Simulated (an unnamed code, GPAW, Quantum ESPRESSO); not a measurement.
# Monolayer HgI2: surface electronic structure, part 7 of 8

Aim: the bands that angle-resolved photoemission would see on monolayer HgI2, and the vacuum level. Spin–orbit coupling is left out of the bands unless a step names it.

unnamed code, Quantum ESPRESSO 7.5 and GPAW 26.7.0; DFT, LDA, plane-wave PAW, default files, scalar-relativistic (the session's first sound run).

So far. Step 3 (Relaxation): Moves this large partly reflect the lattice, which isn't this functional's own: the parent crystal stands at -1.4 GPa. Step 4 (Layer-resolved bands, DOS and potential): The largest force component on a free atom is 0.098 eV/Å. The relaxation held a dispersion term that this run leaves out, so the two needn't agree; the term doesn't enter the levels.

### Step 10. GPAW, plane waves

This step: DFT, LDA, PAW datasets of GPAW, plane waves, scalar-relativistic (GPAW 26.7.0).

GPAW, with its own PAW datasets and plane waves, is a further check on the main run's cell.

The input, run.py:

```python
import json
import numpy as np
from ase import Atoms
from ase.parallel import paropen
from gpaw import GPAW, PW, FermiDirac, Mixer, MixerDif, setup_paths

atoms = Atoms(['I', 'Hg', 'I'],
              cell=[[4.115637, 0.191156, -0.0], [1.902786, 3.654369, -0.0], [-0.0, -0.0, 18.704655]],
              scaled_positions=[[0.672304, 0.672304, 0.592643], [0.341301, 0.341301, 0.500013], [0.010294, 0.010294, 0.407382]],
              pbc=(True, True, True))
params = dict(mode=PW(420),
              xc='LDA',
              kpts={'size': (8, 8, 1), 'gamma': True},
              occupations=FermiDirac(0.02),
              nbands=-8,
              maxiter=200,
              txt='gs.txt',
              mixer=Mixer(0.05, 8, 80))
atoms.calc = calc = GPAW(**params)
atoms.get_potential_energy()
ef = calc.get_fermi_level()
nk, ns = len(calc.get_ibz_k_points()), calc.get_number_of_spins()
out = dict(free=atoms.get_potential_energy(force_consistent=True), ef=ef, nel=calc.get_number_of_electrons(), cell=atoms.cell[:], frac=atoms.get_scaled_positions(wrap=False),
           eig=[[calc.get_eigenvalues(k, s) for k in range(nk)] for s in range(ns)], forces=atoms.get_forces(apply_constraint=False))
out['v'] = calc.get_electrostatic_potential().mean(axis=(0, 1))
out['site_potential'] = calc.get_atomic_electrostatic_potentials()
dos = calc.dos(shift_fermi_level=False)
e = ef + np.arange(-30, 12, 0.05)
out['e'], out['dos'] = e - ef, dos.raw_dos(e, width=0.12)
kpts = [[0.5, 0.0, 0.0], [0.458333, 0.0, 0.0], [0.416667, 0.0, 0.0], [0.375, 0.0, 0.0], ..., [0.022727, -0.022727, 0.0]]  # list cut here
bands = calc.fixed_density(kpts=kpts, symmetry='off', txt='bands.txt', convergence={'bands': -2})
out['band_e'] = [[bands.get_eigenvalues(k, s) for k in range(len(kpts))] for s in range(ns)]
bands.write('bands.gpw', mode='all')
with paropen('out.json', 'w') as f:
    json.dump(out, f, default=lambda a: a.tolist())
```

On the command line:

```bash
$ OMP_NUM_THREADS=1 mpirun -n 8 gpaw python run.py > run.log
```

The log of the run:

```text
__  _  _
 | _ |_)|_||  |
 |__||  | ||/\| - 26.7.0

units:  Angstrom and eV
cores:  8
OpenMP: True

Versions:

Paths:

Git-hashes:

OMP_NUM_THREADS: 1

Environment variables:
  GPAW_CPUPY:          False
  GPAW_DEBUG:          False
  GPAW_MPI_BACKEND:    cgpaw
  GPAW_MPI_OPTIONS:    None
  GPAW_NO_C_EXTENSION: False
  GPAW_NO_GPU_MPI:     False
  GPAW_TRACE:          False
  GPAW_USE_GPUS:       False

Input parameters:
  mode=PW(ecut=420.0),
  kpts=MonkhorstPack(size=(8, 8, 1), gamma=True),
  maxiter=200,
  mixer=Pulay(name='pulay', nmaxold=8, beta=0.05, weight=80, sigma=0.015, g_ss=None),
  nbands=-8,
  occupations=Occupations(name='fermi-dirac', width=0.02, fixmagmom=False),
  xc=XC(name='LDA')

Diagonalizing LCAO Hamiltonian
Converting LCAO to pw mode

                   I

             Hg

       I

Atoms  # Å, Bohr magnetons
|   | symbol |        x |        y |         z |    initial magnetic moments |
|---|--------|----------|----------|-----------|-----------------------------|
| 0 |      I | 4.046210 | 2.585362 | 11.085183 | ( 0.0000,  0.0000,  0.0000) |
| 1 |     Hg | 2.054094 | 1.312482 |  9.352571 | ( 0.0000,  0.0000,  0.0000) |
| 2 |      I | 0.061954 | 0.039586 |  7.619940 | ( 0.0000,  0.0000,  0.0000) |

Unit cell  # Å
| periodic |         x |         y |         z |   lengths |    angles |
|----------|-----------|-----------|-----------|-----------|-----------|
|      yes |  4.115637 |  0.191156 | -0.000000 |  4.120074 | 90.000000 |
|      yes |  1.902786 |  3.654369 | -0.000000 |  4.120074 | 90.000000 |
|      yes | -0.000000 | -0.000000 | 18.704655 | 18.704655 | 59.835285 |

Number of symmetries: 1
Symmetry operations  # r_c * U_cc + t_c -> r_c
|   | kind |            matrix            |
|---|------|------------------------------|
| 0 |  E   |  1, 0, 0,  0, 1, 0,  0, 0, 1 |

BZ-sampling:
  Number of BZ points: 64
  Number of IBZ points: 34

  Monkhorst-Pack size: [8, 8, 1]
  Monkhorst-Pack shift: [0.0625, 0.0625, 0.0]

K-points  # in reciprocal-cell coordinates
|     |                                coordinates |     weight |
|-----|--------------------------------------------|------------|
|   0 | (  0.00000000,   0.00000000,   0.00000000) | 0.01562500 |
|   1 | (  0.00000000,   0.12500000,   0.00000000) | 0.03125000 |
|   2 | (  0.00000000,   0.25000000,   0.00000000) | 0.03125000 |
|   3 | (  0.00000000,   0.37500000,   0.00000000) | 0.03125000 |
|   4 | (  0.00000000,   0.50000000,   0.00000000) | 0.01562500 |
|   5 | (  0.12500000,  -0.37500000,   0.00000000) | 0.03125000 |
|   6 | (  0.12500000,  -0.25000000,   0.00000000) | 0.03125000 |
|   7 | (  0.12500000,  -0.12500000,   0.00000000) | 0.03125000 |
|   8 | (  0.12500000,   0.00000000,   0.00000000) | 0.03125000 |
|   9 | (  0.12500000,   0.12500000,   0.00000000) | 0.03125000 |
| ... |                                            |            |
|  33 | (  0.50000000,   0.50000000,   0.00000000) | 0.01562500 |

Plane wave coefficients: 5390
Cutoff: 420.0 eV

Spin-components: 1 (collinear spins)
Bands:           24
Projectors:      16
Spin-degeneracy: 2
Datatype:        complex128

  Storage: CPU
  Wave functions: 69_392_640 bytes (8_674_080 per core)
  Projectors: 66_501_280 bytes (8_312_660 per core)

Parallelization:
  kpt:    4
  domain: 2
  band:   1

Density:
  Valence electrons: 32.0
  Components: 1
  Grid points: [20 20 90]
  Charge: 0.0  # |e|

Potential:
  Grid points: [20 20 90]

species:
  I:
    name:    Iodine
    Z:       53.0
    valence: 7
    core:    46
    charge:  0.0  # [|e|]
    file:    I.LDA.gz
    compensation charges:
      type: gauss
      rc: 0.37  # [Å]
      lmax: 2
    cutoffs:
      filter: 2.06  # [Å]
      core: 2.90  # [Å]
    projectors
    | kind |    occ | energy [eV] | rcut [Å] |
    |------|--------|-------------|----------|
    |   5s |  2.000 |     -17.626 |    1.164 |
    |   5p |  5.000 |      -7.241 |    1.164 |
    |    s |        |       9.585 |    1.164 |
    |    p |        |      19.970 |    1.164 |
    |    d |        |       0.000 |    1.164 |

    Using partial waves for I as LCAO basis

  Hg:
    name:    Mercury
    Z:       80.0
    valence: 18
    core:    62
    charge:  0.0  # [|e|]
    file:    Hg.LDA.gz
    compensation charges:
      type: gauss
      rc: 0.41  # [Å]
      lmax: 2
    cutoffs:
      filter: 2.17  # [Å]
      core: 2.06  # [Å]
    projectors
    | kind |    occ | energy [eV] | rcut [Å] |
    |------|--------|-------------|----------|
    |   6s |  2.000 |      -7.094 |    1.307 |
    |   5p |  6.000 |     -66.817 |    1.291 |
    |   6p |  0.000 |      -1.195 |    1.291 |
    |   5d | 10.000 |     -10.099 |    1.302 |
    |    s |        |      20.118 |    1.307 |
    |    d |        |      17.112 |    1.302 |

    Using partial waves for Hg as LCAO basis

Reference energy: -919631.931537  # eV

eigensolver:
  PPCG
  Converge bands: occupied
  niter=2

density mixing:
  Pulay-Mixer
  Linear mixing parameters: 0.05
  Old densities: 8
  Fourier metric: weight=80, sigma=0.015

occupation numbers:
  Fermi-Dirac:
    width: 0.0200  # eV

poisson solver:
  ecut: 3360.0  # eV

xc functional:
  name: None

convergence criteria:
- Maximum [total energy] change in last 3 cyles: 0.0005 eV / valence electron
- Maximum integral of absolute [dens]ity change: 0.0001 electrons / valence electron
- Maximum integral of absolute [eigenst]ate change: 4e-08 eV^2 / valence electron
maximum number of iterations: 200

SCF iterations
|iter     |      energy | eigst |  dens |
|---------|-------------|-------|-------|
|iter:   1|   -6.500389 | -0.32 |       |
|iter:   2|   -6.431087 | -1.72 | -1.45 |
|iter:   3|   -6.264899 | -1.80 | -1.50 |
|iter:   4|   -6.265515 | -2.84 | -1.69 |
|iter:   5|   -6.282831 | -2.50 | -1.66 |
|iter:   6|   -6.290267 | -3.28 | -2.14 |
|iter:   7|   -6.289680c| -3.56 | -2.54 |
|iter:   8|   -6.289664c| -4.45 | -3.25 |
|iter:   9|   -6.289824c| -4.73 | -3.39 |
|iter:  10|   -6.289933c| -5.01 | -3.63 |
|iter:  11|   -6.289934c| -5.62 | -3.59 |
|iter:  12|   -6.289935c| -6.22 | -4.22c|
|iter:  13|   -6.289937c| -6.40 | -4.22c|
|iter:  14|   -6.289937c| -6.83 | -4.34c|
|iter:  15|   -6.289937c| -7.40c| -5.01c|

Converged in 15 steps
Energy contributions relative to reference atoms: (reference = -919631.931537)

Energy contributions:
  Kinetic:          36.556471
  Coulomb:         -29.712378
  Zero:             -2.270339
  External:          0.000000
  Xc:              -10.863692
  Entropy:          -0.000000
  Spinorbit:         0.000000
  ----------------------------
  Free energy:      -6.289937
  Extrapolated:     -6.289937

dipole moment: (-27.628101, -17.653221, 0.000180)  # |e|*Ang

Fermi level: -1.619
Eigenvalues  # (at kpt = [0.000, 0.000, 0.000])
| band index |      eig [eV] | occ [0-2] |
|------------|---------------|-----------|
|          0 |       -65.111 |     2.000 |
|        ... |               |           |
|          8 |        -8.632 |     2.000 |
|          9 |        -8.629 |     2.000 |
|         10 |        -6.732 |     2.000 |
|         11 |        -3.961 |     2.000 |
|         12 |        -3.106 |     2.000 |
|         13 |        -3.050 |     2.000 |
|         14 |        -2.381 |     2.000 |
|         15 |        -2.377 |     2.000 |
|         16 |        -0.415 |     0.000 |
|         17 |         1.715 |     0.000 |
|         18 |         3.180 |     0.000 |
|         19 |         3.183 |     0.000 |
|         20 |         3.735 |     0.000 |
|         21 |         3.748 |     0.000 |
|         22 |         4.243 |     0.000 |
|         23 |         5.332 |     0.000 |

Gap: 1.267 eV
Transition (v -> c):
  (s=0, k=0, n=15, [0.00, 0.00, 0.00]) -> (s=0, k=4, n=16, [0.00, 0.50, 0.00])
Direct/indirect transitions are different
Direct gap: 1.580 eV
Transition at: (s=0, k=33, n=15, [0.50, 0.50, 0.00])

Forces  # eV/Ang
|        x |        y |        z |
|----------|----------|----------|
|  0.00801 |  0.00511 |  0.16514 |  # I    0
| -0.00002 | -0.00002 | -0.00009 |  # Hg   1
| -0.00798 | -0.00510 | -0.16523 |  # I    2

```

This step gave:

```
free energy                                                         : -6.290 eV
Fermi energy                                                        : -1.619 eV
gap on the k-mesh                                                   : 1.267 eV
ionisation potential, upper face                                    : 5.964 eV
upper vacuum level less the lowest empty level (Kohn–Sham affinity) : 4.697 eV
ionisation potential, lower face                                    : 5.964 eV
```

A(k,E), total over k along the path and E. Zero: valence-band maximum.

Ten even steps from '_' (0.04 eV⁻¹) to '@' (5.02 eV⁻¹), each cell a mean:
```
::::::..::==++++++++==....::::::::..==++++++====++++====++++
__....::::::..____::::::::........::__________..__..--==..__
::::....____::::::..______....::..______________________::::
____________________________________________________________
____________________________________________________________
________..::______..::..________________________..::::::____
____..::..__::::::..__..::__________..::::::::::::______::::
::::..____________________::::::::::..______________________
____________________________________________________________
__________....--::..____________________________________..--
------::::--========::::::--------::..______......::--======
::::::--==++++++++++++==--::::::::--==++++++----====::--++++
....::--==++--::--======--::......__________..::----****--::
====--::--__________::::----======++::____..::::::++::______
______::______________..::________..--++**++--====__________
__..::__________________..::..____..::--::::::..____________
::..________________________::::::::________________________
____..::::::::::::::::::..______________________..::::::::::
::::....________________..::::::::::::::::::::::..__________
____________________________________________________________
######%%##**********####%%########%%%%@@@@@@@@@@%%####******
##########%%%%%%%%%%%%############****++++++++****####%%%%%%
```
Columns: k along the path (Å⁻¹) from 0 to 3.29 (not evenly spaced); rows upwards: E (eV) from -6.94 to 5.72.

Peaks of A(k,E) at the labelled points: for each region the eleven nearest the zero at most, each over 6 % of that point's highest, and the highest may be left out; weight and spread sum the levels within three half widths or 0.3 eV, so near peaks share levels. Peaks of the spectral function, the first 40 of 116 rows:

```
point  weight on  E (eV)  A (1/eV)  weight near the peak  rms spread of levels (eV)
    S      total   -6.08     6.645                     2                      0.019
    S      total    -4.8     3.292                     1                          0
    S      total   -3.68     3.252                     1                          0
    S      total    -2.2     3.478                     1                          0
    S      total   -1.86     3.472                     1                          0
    S      total   -0.66     3.453                     1                          0
    S      total   -0.32     3.468                     1                          0
    S      total    1.26     3.198                     1                          0
    S      total     4.5      3.23                     1                          0
    S      total     5.6     3.347                     1                          0
    S        top   -6.06     0.422                 0.116                      0.008
    S        top    -4.8     0.598                 0.182                          0
    S        top   -3.68     1.051                 0.326                          0
    S        top    -2.2     1.056                 0.302                          0
    S        top   -1.86     1.136                  0.33                          0
    S        top   -0.66     1.113                 0.316                          0
    S        top   -0.32     1.413                 0.416                          0
    S        top    1.26     0.798                 0.249                          0
    S        top     4.5     0.936                  0.29                          0
    S        top     5.6     1.118                 0.336                          0
    S     middle   -6.42     2.186                  1.48                      0.097
    S     middle   -6.08     4.423                 1.361                      0.018
    S     middle    -4.8     1.378                 0.418                          0
    S     middle   -3.68     0.448                 0.132                          0
    S     middle    -2.2     0.644                  0.19                          0
    S     middle   -1.86      0.43                 0.117                          0
    S     middle   -0.68     0.411                 0.124                          0
    S     middle    1.26     1.008                 0.317                          0
    S     middle     4.5     0.577                 0.178                          0
    S     middle     5.6     0.523                 0.154                          0
    Γ      total   -6.66     8.102                     3                      0.055
    Γ      total   -6.26     6.988                     2                      0.001
    Γ      total   -4.36      3.22                     1                          0
    Γ      total   -1.58     3.305                     1                          0
    Γ      total    -0.7     6.095                     2                      0.028
    Γ      total       0     6.523                     2                      0.002
    Γ      total    1.96     3.226                     1                          0
    Γ      total     4.1     3.232                     1                          0
    Γ      total    5.56     6.585                     2                      0.001
    Γ        top   -6.64     0.439                 0.179                      0.058
```

From the valence-band maximum. Planar mean, electrostatic potential against z:

```
z (Å)  planar mean, electrostatic potential (eV)
  0.0                                       5.96
  0.5                                       5.96
  1.0                                       5.96
  1.5                                       5.96
  2.0                                       5.96
  2.5                                       5.96
  3.0                                       5.96
  3.5                                       5.96
  4.0                                       5.96
  4.5                                       5.96
  5.0                                       5.94
  5.5                                       5.86
  6.0                                       5.50
  6.5                                       3.96
  7.0                                      -1.94
  7.5                                      -13.0
  8.0                                      -8.29
  8.5                                      -1.61
  9.0                                      -6.47
  9.5                                      -9.21
 10.0                                      -2.46
 10.5                                      -4.17
 11.0                                      -13.6
 11.5                                      -6.61
 12.0                                       2.37
 12.5                                       5.12
 13.0                                       5.77
 13.5                                       5.92
 14.0                                       5.95
 14.5                                       5.96
 15.0                                       5.96
 15.5                                       5.96
 16.0                                       5.96
 16.5                                       5.96
 17.0                                       5.96
 17.5                                       5.96
 18.0                                       5.96
 18.5                                       5.96
```

The DOS has structure finer than the step of the table below, so its rows give means over 0.5 eV, whole bins alone (the curve runs from -14.1 to 6.31 eV). Peaks (eV: height): -12.09: 11.0, -6.29: 17.3, -4.79: 4.49, -2.19: 5.31, -0.59: 6.87, 2.11: 2.66, 5.71: 6.35.

The DOS by E, zero at the valence-band maximum; means over each step:

```csv
E (eV),DOS (states/eV/cell)
-13.5,0
-13.0,0.283
-12.5,2.01
-12.0,5.69
-11.5,0.0124
-11.0,0
-10.5,0
-10.0,0
-9.5,0
-9.0,0
-8.5,0
-8.0,0
-7.5,0
-7.0,0.622
-6.5,13.8
-6.0,5.58
-5.5,7.2e-4
-5.0,1.77
-4.5,2.18
-4.0,0.101
-3.5,1.18
-3.0,1.55
-2.5,2.36
-2.0,3.45
-1.5,2.69
-1.0,3.37
-0.5,4.40
0.0,0.943
0.5,0.00102
1.0,0.0803
1.5,1.12
2.0,1.90
2.5,0.896
3.0,0.00132
3.5,4.0e-5
4.0,0.0591
4.5,1.03
5.0,2.29
5.5,3.53
6.0,3.65
```

Levels are drawn here with a half width of 0.1 eV, so heights of A(k,E) don't compare between steps with other widths.

(Part 7 of 8 ends here.)

[Logs are printed without paths, hosts, clocks, repeated set-up lines and the standing remarks that a program may print on its own settings, such as how far it seeks lower states.]

[Hosts, paths, dates, database ids (printed as entryN), source tags and the programs' standing remarks are cut or masked in the printed files.]

[Maps of the electrostatic potential energy from the unnamed code leave out the sawtooth potential of an applied field or a dipole correction, so their vacuum need not be flat; work functions include it.]
